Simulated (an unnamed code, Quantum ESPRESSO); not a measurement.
## H (Cmcm): third-order response

Aim: Raman and infrared lines of H (Cmcm).

Method: DFT LDA, scalar-relativistic, plane waves, PseudoDojo norm-conserving pseudopotentials, in Quantum ESPRESSO 8.0 development, patched.

## (1) The structure

Symmetry: Cmcm, No. 63, orthorhombic system. Conventional cell: a = 3.297 Å, b = 5.463 Å, c = 6.314 Å, α = 90.00°, β = 90.00°, γ = 90.00°. H has 1 H at 0.74 Å nearest.

## (2) A probe with smearing

A cheap run with smearing and empty bands tells whether the crystal has a gap, which decides between fixed occupations and smearing later on.

probe.in reads:

```
 &control
    calculation='scf',
    prefix='x',
    outdir='./tmp',
    pseudo_dir='./pseudo',
    tprnfor=.true.,
    tstress=.true.,
    verbosity='high',
 /
 &system
    ibrav=0,
    nat=4,
    ntyp=1,
    ecutwfc=62.0,
    occupations='smearing',
    smearing='gaussian',
    degauss=0.01,
 /
 &electrons
    conv_thr=1.0d-07,
    mixing_beta=0.7,
    electron_maxstep=100,
 /
ATOMIC_SPECIES
 H       1.0080  H.upf
CELL_PARAMETERS angstrom
     1.648531860   -2.731688230    0.000000000
     1.648531860    2.731688230    0.000000000
     0.000000000    0.000000000    6.313768620
ATOMIC_POSITIONS crystal
 H      0.567808500   0.432191500   0.999514950
 H      0.432191500   0.567808500   0.000485050
 H      0.432191500   0.567808500   0.499514950
 H      0.567808500   0.432191500   0.500485050
K_POINTS automatic
 6 6 4 0 0 0
```

Command:

```
> OMP_NUM_THREADS=1 mpirun -n 4 pw.x -nk 4 -in probe.in > probe.out
```

The log of the run:

```text
[banners, grids, parts of the stress and lines that vanish by symmetry left out]
Program PWSCF v.8.0dev
     Message from routine setup:
     using ibrav=0 with symmetry is DISCOURAGED, use correct ibrav instead
[...]
kinetic-energy cutoff     =      62.0000  Ry
     charge density cutoff     =     248.0000  Ry
     scf convergence threshold =      1.0E-07
[...]
Exchange-correlation= SLA-PW-NOGX-NOGC
                           (   1   4   0   0   0   0   0)
[...]
8 Sym. Ops., with inversion, found ( 4 have fractional translation)
[...]
(     0          1          0      )
                  (     0          0          1      )
[...]
( -0.0000000  1.0000000  0.0000000 )
                  (  0.0000000  0.0000000  1.0000000 )
[...]
(     0         -1          0      )       ( -0.0000000 )
[...]
(     0          0          1      )
[...]
(  0.0000000  1.0000000  0.0000000 )
                  (  0.0000000  0.0000000  1.0000000 )
[...]
number of k points=    39  Gaussian smearing, width (Ry)=  0.0100
[...]
End of self-consistent calculation
[...]
the Fermi energy is    -6.3182 ev
!    total energy              =      -4.55706627 Ry
[...]
convergence has been achieved in   5 iterations
[...]
atom    1 type  1   force =    -0.00000000   -0.03618694   -0.00030692
     atom    2 type  1   force =     0.00000000    0.03618694    0.00030692
     atom    3 type  1   force =     0.00000000    0.03618694   -0.00030692
     atom    4 type  1   force =    -0.00000000   -0.03618694    0.00030692
[...]
Total force =     0.072376     Total SCF correction =     0.000000
[...]
total   stress  (Ry/bohr**3)                   (kbar)     P=        7.19
[...]
XML data file, charge density, pseudopotentials, collected wavefunctions

   JOB DONE.
```

It took 1.9 s on 4 MPI ranks of Arm Neoverse V2, shared host; 7.1 s of CPU time.

Read from the output:

```yaml
volume_per_atom: 14.22 Å³
pressure: 0.7193 GPa
gap_on_the_k_mesh: 7.817 eV
```

A gap of 7.8 eV opens on this mesh, so the crystal is taken as an insulator; the start stands at 0.72 GPa.

## (3) Relaxing the cell and atoms

Frequencies change by per cents with a per cent of volume, so the structure is first brought to rest at this level of theory.

relax.in reads:

```
 &control
    calculation='vc-relax',
    prefix='x',
    outdir='./tmp',
    pseudo_dir='./pseudo',
    tprnfor=.true.,
    tstress=.true.,
    forc_conv_thr=2.0d-05,
    etot_conv_thr=1.0d-07,
    nstep=40,
 /
 &system
    ibrav=0,
    nat=4,
    ntyp=1,
    ecutwfc=62.0,
    occupations='fixed',
    nbnd=4,
 /
 &electrons
    conv_thr=1.0d-11,
    mixing_beta=0.7,
    electron_maxstep=100,
 /
 &ions
 /
 &cell
    press_conv_thr=0.2,
 /
ATOMIC_SPECIES
 H       1.0080  H.upf
CELL_PARAMETERS angstrom
     1.648531860   -2.731688230    0.000000000
     1.648531860    2.731688230    0.000000000
     0.000000000    0.000000000    6.313768620
ATOMIC_POSITIONS crystal
 H      0.567808500   0.432191500   0.999514950
 H      0.432191500   0.567808500   0.000485050
 H      0.432191500   0.567808500   0.499514950
 H      0.567808500   0.432191500   0.500485050
K_POINTS automatic
 8 8 4 0 0 0
```

Command:

```
> OMP_NUM_THREADS=1 mpirun -n 4 pw.x -nk 4 -in relax.in > relax.out
```

The log of the run:

```text
[banners, grids, parts of the stress and lines that vanish by symmetry left out]
[banner, memory and clock lines left out]
Program PWSCF v.8.0dev

[...]
kinetic-energy cutoff     =      62.0000  Ry
     charge density cutoff     =     248.0000  Ry
     scf convergence threshold =      1.0E-11
[...]
energy convergence thresh.=      1.0E-07
     force convergence thresh. =      2.0E-05
     press convergence thresh. =      2.0E-01
     Exchange-correlation= SLA-PW-NOGX-NOGC
                           (   1   4   0   0   0   0   0)
[...]
8 Sym. Ops., with inversion, found ( 4 have fractional translation)
[...]
number of k points=    63
[...]
End of self-consistent calculation
[...]
highest occupied, lowest unoccupied level (ev):    -8.2935   -0.4847
!    total energy              =      -4.55706740 Ry
[...]
convergence has been achieved in   7 iterations
[...]
atom    1 type  1   force =     0.00000000   -0.03619495   -0.00030706
     atom    2 type  1   force =    -0.00000000    0.03619495    0.00030706
     atom    3 type  1   force =    -0.00000000    0.03619495   -0.00030706
     atom    4 type  1   force =     0.00000000   -0.03619495    0.00030706
     Total force =     0.072392     Total SCF correction =     0.000000
[...]
total   stress  (Ry/bohr**3)                   (kbar)     P=        7.19
[...]
number of bfgs steps    =   0
[...]
CELL_PARAMETERS (angstrom)
[...]
ATOMIC_POSITIONS (crystal)
H                0.5713143065        0.4286856935        0.9994892139
H                0.4286856935        0.5713143065        0.0005107861
H                0.4286856935        0.5713143065        0.4994892139
H                0.5713143065        0.4286856935        0.5005107861
[...]
New effective cutoffs (rho, wfc):  248.12   62.10
[...]
End of self-consistent calculation
[...]
highest occupied, lowest unoccupied level (ev):    -8.0313   -0.7466
!    total energy              =      -4.55826487 Ry
[...]
convergence has been achieved in   6 iterations
[...]
atom    1 type  1   force =     0.00000000    0.01785767    0.00013876
     atom    2 type  1   force =    -0.00000000   -0.01785767   -0.00013876
     atom    3 type  1   force =    -0.00000000   -0.01785767    0.00013876
     atom    4 type  1   force =     0.00000000    0.01785767   -0.00013876
     Total force =     0.035716     Total SCF correction =     0.000000
[...]
highest occupied, lowest unoccupied level (ev):    -6.5606   -0.3291
!    total energy              =      -4.56298250 Ry
[...]
convergence has been achieved in   4 iterations
[...]
Total force =     0.000057     Total SCF correction =     0.000000
[...]
total   stress  (Ry/bohr**3)                   (kbar)     P=        0.01
[...]
number of bfgs steps    =  36
[...]
highest occupied, lowest unoccupied level (ev):    -6.5593   -0.3301
!    total energy              =      -4.56298257 Ry
[...]
convergence has been achieved in   4 iterations
[...]
atom    1 type  1   force =    -0.00000000    0.00001376   -0.00002837
     atom    2 type  1   force =     0.00000000   -0.00001376    0.00002837
     atom    3 type  1   force =     0.00000000   -0.00001376   -0.00002837
     atom    4 type  1   force =    -0.00000000    0.00001376    0.00002837
     Total force =     0.000063     Total SCF correction =     0.000000
[...]
total   stress  (Ry/bohr**3)                   (kbar)     P=        0.02
[...]
number of bfgs steps    =  37
[...]
End of self-consistent calculation
[...]
highest occupied, lowest unoccupied level (ev):    -6.5575   -0.3313
!    total energy              =      -4.56298270 Ry
[...]
convergence has been achieved in   4 iterations
[...]
atom    1 type  1   force =    -0.00000000    0.00002015   -0.00003193
     atom    2 type  1   force =     0.00000000   -0.00002015    0.00003193
[...]
Total force =     0.000076     Total SCF correction =     0.000000
[...]
total   stress  (Ry/bohr**3)                   (kbar)     P=        0.02
[...]
number of bfgs steps    =  38
[...]
CELL_PARAMETERS (angstrom)
[...]
ATOMIC_POSITIONS (crystal)
[...]
New effective cutoffs (rho, wfc):  340.37   85.46
[...]
End of self-consistent calculation
[...]
highest occupied, lowest unoccupied level (ev):    -6.5551   -0.3328
!    total energy              =      -4.56298290 Ry
[...]
convergence has been achieved in   5 iterations
[...]
atom    3 type  1   force =     0.00000000   -0.00003492   -0.00003709
     atom    4 type  1   force =    -0.00000000    0.00003492    0.00003709
     Total force =     0.000102     Total SCF correction =     0.000000
[...]
total   stress  (Ry/bohr**3)                   (kbar)     P=        0.03
[...]
number of bfgs steps    =  39
[...]
End of BFGS Geometry Optimization
[...]
CELL_PARAMETERS (angstrom)
[...]
ATOMIC_POSITIONS (crystal)
[...]
H                0.4173722540        0.5826277460        0.4980129876
H                0.5826277460        0.4173722540        0.5019870124
[...]
New effective cutoffs (rho, wfc):  340.30   85.43

     XML data file, charge density, pseudopotentials, collected wavefunctions
```

It took 42 s on 4 MPI ranks.

The run stopped without converging: the relaxation ran out of steps.

## (4) Relaxing the cell and atoms

The search is taken up again from its last cell, with wider thresholds.

relax.in reads:

```
 &control
    calculation='vc-relax',
    prefix='x',
    outdir='./tmp',
    pseudo_dir='./pseudo',
    tprnfor=.true.,
    tstress=.true.,
    forc_conv_thr=1.0d-04,
    etot_conv_thr=1.0d-06,
    nstep=40,
 /
 &system
    ibrav=0,
    nat=4,
    ntyp=1,
    ecutwfc=62.0,
    occupations='fixed',
    nbnd=4,
 /
 &electrons
    conv_thr=1.0d-11,
    mixing_beta=0.7,
    electron_maxstep=100,
 /
 &ions
 /
 &cell
    press_conv_thr=0.5,
 /
ATOMIC_SPECIES
 H       1.0080  H.upf
CELL_PARAMETERS angstrom
     1.432178029   -2.325837615    0.000000000
     1.432178029    2.325837615    0.000000000
     0.000000000    0.000000000    5.587229834
ATOMIC_POSITIONS crystal
 H      0.582627746   0.417372254   0.998012988
 H      0.417372254   0.582627746   0.001987012
 H      0.417372254   0.582627746   0.498012988
 H      0.582627746   0.417372254   0.501987012
K_POINTS automatic
 8 8 4 0 0 0
```

The log of the run:

```text
[banners, grids, parts of the stress and lines that vanish by symmetry left out]
[banner, memory and clock lines left out]
Program PWSCF v.8.0dev

[...]
kinetic-energy cutoff     =      62.0000  Ry
     charge density cutoff     =     248.0000  Ry
     scf convergence threshold =      1.0E-11
[...]
energy convergence thresh.=      1.0E-06
     force convergence thresh. =      1.0E-04
     press convergence thresh. =      5.0E-01
     Exchange-correlation= SLA-PW-NOGX-NOGC
                           (   1   4   0   0   0   0   0)
[...]
8 Sym. Ops., with inversion, found ( 4 have fractional translation)
[...]
number of k points=    63
[...]
c_bands: 2 eigenvalues not converged on the other pools
[...]
End of self-consistent calculation
[...]
highest occupied, lowest unoccupied level (ev):    -6.5505   -0.3345
!    total energy              =      -4.56253629 Ry
[...]
convergence has been achieved in   7 iterations
[...]
atom    1 type  1   force =     0.00000000   -0.00000807   -0.00004748
     atom    2 type  1   force =    -0.00000000    0.00000807    0.00004748
     atom    3 type  1   force =    -0.00000000    0.00000807   -0.00004748
     atom    4 type  1   force =    -0.00000000   -0.00000807    0.00004748
     Total force =     0.000096     Total SCF correction =     0.000000
[...]
total   stress  (Ry/bohr**3)                   (kbar)     P=       -1.66
[...]
number of bfgs steps    =   0
[...]
CELL_PARAMETERS (angstrom)
[...]
ATOMIC_POSITIONS (crystal)
H                0.5826286638        0.4173713362        0.9980084910
H                0.4173713362        0.5826286638        0.0019915090
H                0.4173713362        0.5826286638        0.4980084910
H                0.5826286638        0.4173713362        0.5019915090
[...]
New effective cutoffs (rho, wfc):  248.08   62.04
[...]
End of self-consistent calculation
[...]
highest occupied, lowest unoccupied level (ev):    -6.5482   -0.3330
!    total energy              =      -4.56253866 Ry
[...]
convergence has been achieved in   3 iterations
[...]
atom    1 type  1   force =     0.00000000   -0.00021450   -0.00005366
     atom    2 type  1   force =    -0.00000000    0.00021450    0.00005366
     atom    3 type  1   force =    -0.00000000    0.00021450   -0.00005366
     atom    4 type  1   force =     0.00000000   -0.00021450    0.00005366
     Total force =     0.000442     Total SCF correction =     0.000000
[...]
total   stress  (Ry/bohr**3)                   (kbar)     P=       -1.51
[...]
number of bfgs steps    =   1
[...]
WARNING: bfgs curvature condition failed, Theta= 0.867
[...]
CELL_PARAMETERS (angstrom)
[...]
ATOMIC_POSITIONS (crystal)
[...]
New effective cutoffs (rho, wfc):  248.30   62.10
[...]
End of self-consistent calculation
[...]
highest occupied, lowest unoccupied level (ev):    -6.5428   -0.3332
!    total energy              =      -4.56254209 Ry
[...]
convergence has been achieved in   4 iterations
[...]
atom    1 type  1   force =    -0.00000000   -0.00016412   -0.00005246
     atom    2 type  1   force =     0.00000000    0.00016412    0.00005246
     atom    3 type  1   force =    -0.00000000    0.00016412   -0.00005246
     atom    4 type  1   force =     0.00000000   -0.00016412    0.00005246
[...]
total   stress  (Ry/bohr**3)                   (kbar)     P=       -1.12
[...]
number of bfgs steps    =   5
[...]
highest occupied, lowest unoccupied level (ev):    -6.4800   -0.3331
!    total energy              =      -4.56257450 Ry
[...]
convergence has been achieved in   5 iterations
[...]
Total force =     0.000201     Total SCF correction =     0.000000
[...]
total   stress  (Ry/bohr**3)                   (kbar)     P=       -0.85
[...]
number of bfgs steps    =   6
[...]
highest occupied, lowest unoccupied level (ev):    -6.4403   -0.3332
!    total energy              =      -4.56258582 Ry
[...]
convergence has been achieved in   6 iterations
[...]
Total force =     0.000129     Total SCF correction =     0.000000
[...]
total   stress  (Ry/bohr**3)                   (kbar)     P=       -0.44
[...]
number of bfgs steps    =   7
[...]
New effective cutoffs (rho, wfc):  254.96   63.86
[...]
highest occupied, lowest unoccupied level (ev):    -6.3951   -0.3337
!    total energy              =      -4.56259019 Ry
[...]
convergence has been achieved in   6 iterations
[...]
Total force =     0.000125     Total SCF correction =     0.000000
[...]
total   stress  (Ry/bohr**3)                   (kbar)     P=        0.05
[...]
number of bfgs steps    =   8
[...]
CELL_PARAMETERS (angstrom)
[...]
ATOMIC_POSITIONS (crystal)
[...]
New effective cutoffs (rho, wfc):  254.92   63.85
[...]
End of self-consistent calculation
[...]
highest occupied, lowest unoccupied level (ev):    -6.3963   -0.3341
!    total energy              =      -4.56259024 Ry
[...]
convergence has been achieved in   4 iterations
[...]
atom    1 type  1   force =    -0.00000000    0.00003738   -0.00005491
     atom    2 type  1   force =     0.00000000   -0.00003738    0.00005491
     atom    3 type  1   force =     0.00000000   -0.00003738   -0.00005491
     atom    4 type  1   force =    -0.00000000    0.00003738    0.00005491
     Total force =     0.000133     Total SCF correction =     0.000000
[...]
total   stress  (Ry/bohr**3)                   (kbar)     P=        0.03
[...]
bfgs converged in  10 scf cycles and   9 bfgs steps
[...]
End of BFGS Geometry Optimization
     Final enthalpy           =      -4.5625902359 Ry
     File ./tmp/x.bfgs deleted, as requested
[...]
CELL_PARAMETERS (angstrom)
[...]
ATOMIC_POSITIONS (crystal)
[...]
H                0.4166756858        0.5833243142        0.4977570265
H                0.5833243142        0.4166756858        0.5022429735
[...]
Final scf calculation at the relaxed structure.
[...]
kinetic-energy cutoff     =      62.0000  Ry
     charge density cutoff     =     248.0000  Ry
     scf convergence threshold =      1.0E-13
[...]
press convergence thresh. =      5.0E-01
     Exchange-correlation= SLA-PW-NOGX-NOGC
                           (   1   4   0   0   0   0   0)
[...]
8 Sym. Ops., with inversion, found ( 4 have fractional translation)
[...]
number of k points=    63
[...]
c_bands: 2 eigenvalues not converged on the other pools
[...]
End of self-consistent calculation
[...]
highest occupied, lowest unoccupied level (ev):    -6.3959   -0.3340
!    total energy              =      -4.56248716 Ry
[...]
convergence has been achieved in   8 iterations
[...]
atom    1 type  1   force =     0.00000000    0.00000077   -0.00005583
     atom    2 type  1   force =     0.00000000   -0.00000077    0.00005583
     atom    3 type  1   force =    -0.00000000   -0.00000077   -0.00005583
     atom    4 type  1   force =     0.00000000    0.00000077    0.00005583
     Total force =     0.000112     Total SCF correction =     0.000000
[...]
total   stress  (Ry/bohr**3)                   (kbar)     P=       -0.28
[...]
XML data file, charge density, pseudopotentials, collected wavefunctions
```

Elapsed: 9.1 s, on 4 MPI ranks.

The steps of the relaxation:

| step | energy less that of the first step (eV) | largest force (eV/Å) | pressure (GPa) | volume (Å³) |
| --- | --- | --- | --- | --- |
| 1 | 0.0000 | 0.0012 | -0.17 | 37.22 |
| 2 | 0.0000 | 0.0057 | -0.15 | 37.19 |
| 3 | -0.0001 | 0.0044 | -0.15 | 37.15 |
| 4 | -0.0001 | 0.0043 | -0.14 | 37.08 |
| 5 | -0.0002 | 0.0039 | -0.13 | 36.98 |
| 6 | -0.0004 | 0.0033 | -0.11 | 36.83 |
| 7 | -0.0005 | 0.0026 | -0.08 | 36.60 |
| 8 | -0.0007 | 0.0017 | -0.04 | 36.26 |
| 9 | -0.0007 | 0.0016 | 0.01 | 35.88 |
| 10 | -0.0007 | 0.0017 | 0.00 | 35.89 |
| 11 | 0.0007 | 0.0014 | -0.03 | 35.89 |

| conventional cell, symmetrised | before | after | change |
| --- | --- | --- | --- |
| a (Å) | 2.864 | 2.822 | -1.5 % |
| b (Å) | 4.652 | 4.612 | -0.9 % |
| c (Å) | 5.587 | 5.515 | -1.3 % |
| volume (Å³/atom) | 9.31 | 8.97 | -3.6 % |

The last row of the table of steps is pw.x's closing run on a basis chosen anew for the final cell, so its energy can jump.

Read from the output:

* volume per atom: 8.973 Å³
* pressure: -0.028 GPa
* gap on the k-mesh: 6.062 eV

The volume changes by -3.6 % from the cell with which this run began.

## (5) Ground state

Perturbation theory inherits every error of the wavefunctions, so the threshold is set near the limit of the arithmetic. With a gap, occupations are fixed, which also allows the response to an electric field.

scf.in reads:

```
 &control
    calculation='scf',
    prefix='x',
    outdir='./tmp',
    pseudo_dir='./pseudo',
    tprnfor=.true.,
    tstress=.true.,
 /
 &system
    ibrav=0,
    nat=4,
    ntyp=1,
    ecutwfc=62.0,
    occupations='fixed',
    nbnd=4,
 /
 &electrons
    conv_thr=1.0d-12,
    mixing_beta=0.7,
    electron_maxstep=100,
 /
ATOMIC_SPECIES
 H       1.0080  H.upf
CELL_PARAMETERS angstrom
     1.411124965   -2.305989119    0.000000000
     1.411124965    2.305989119    0.000000000
     0.000000000    0.000000000    5.515272785
ATOMIC_POSITIONS crystal
 H      0.583324314   0.416675686   0.997757026
 H      0.416675686   0.583324314   0.002242974
 H      0.416675686   0.583324314   0.497757026
 H      0.583324314   0.416675686   0.502242974
K_POINTS automatic
 8 8 4 0 0 0
```

Command:

```
> OMP_NUM_THREADS=1 mpirun -n 4 pw.x -nk 4 -in scf.in > scf.out
```

The log of the run:

```text
[banners, grids, parts of the stress and lines that vanish by symmetry left out]
[banner, memory and clock lines left out]
Program PWSCF v.8.0dev

[...]
kinetic-energy cutoff     =      62.0000  Ry
     charge density cutoff     =     248.0000  Ry
     scf convergence threshold =      1.0E-12
[...]
Exchange-correlation= SLA-PW-NOGX-NOGC
                           (   1   4   0   0   0   0   0)
[...]
8 Sym. Ops., with inversion, found ( 4 have fractional translation)
[...]
number of k points=    63
[...]
c_bands: 1 eigenvalues not converged on the other pools
[...]
End of self-consistent calculation
[...]
highest occupied, lowest unoccupied level (ev):    -6.3959   -0.3340
!    total energy              =      -4.56248716 Ry
[...]
convergence has been achieved in   8 iterations
[...]
atom    1 type  1   force =    -0.00000000    0.00000079   -0.00005583
     atom    2 type  1   force =    -0.00000000   -0.00000079    0.00005583
     atom    3 type  1   force =     0.00000000   -0.00000079   -0.00005583
     atom    4 type  1   force =    -0.00000000    0.00000079    0.00005583
     Total force =     0.000112     Total SCF correction =     0.000000
[...]
total   stress  (Ry/bohr**3)                   (kbar)     P=       -0.28
[...]
XML data file, charge density, pseudopotentials, collected wavefunctions
```

It took 1.8 s on 4 MPI ranks.

The cell stands at -0.028 GPa, close enough for phonons.

(Continued in part 2 of 3.)

[Host names and launcher messages were left out of these logs when they were recorded.]

[Logs are printed without paths, hosts, clocks, repeated set-up lines and the standing remarks that a program may print on its own settings, such as how far it seeks lower states.]

[Hosts, paths, dates, database ids (printed as entryN), source tags and the programs' standing remarks are cut or masked in the printed files.]
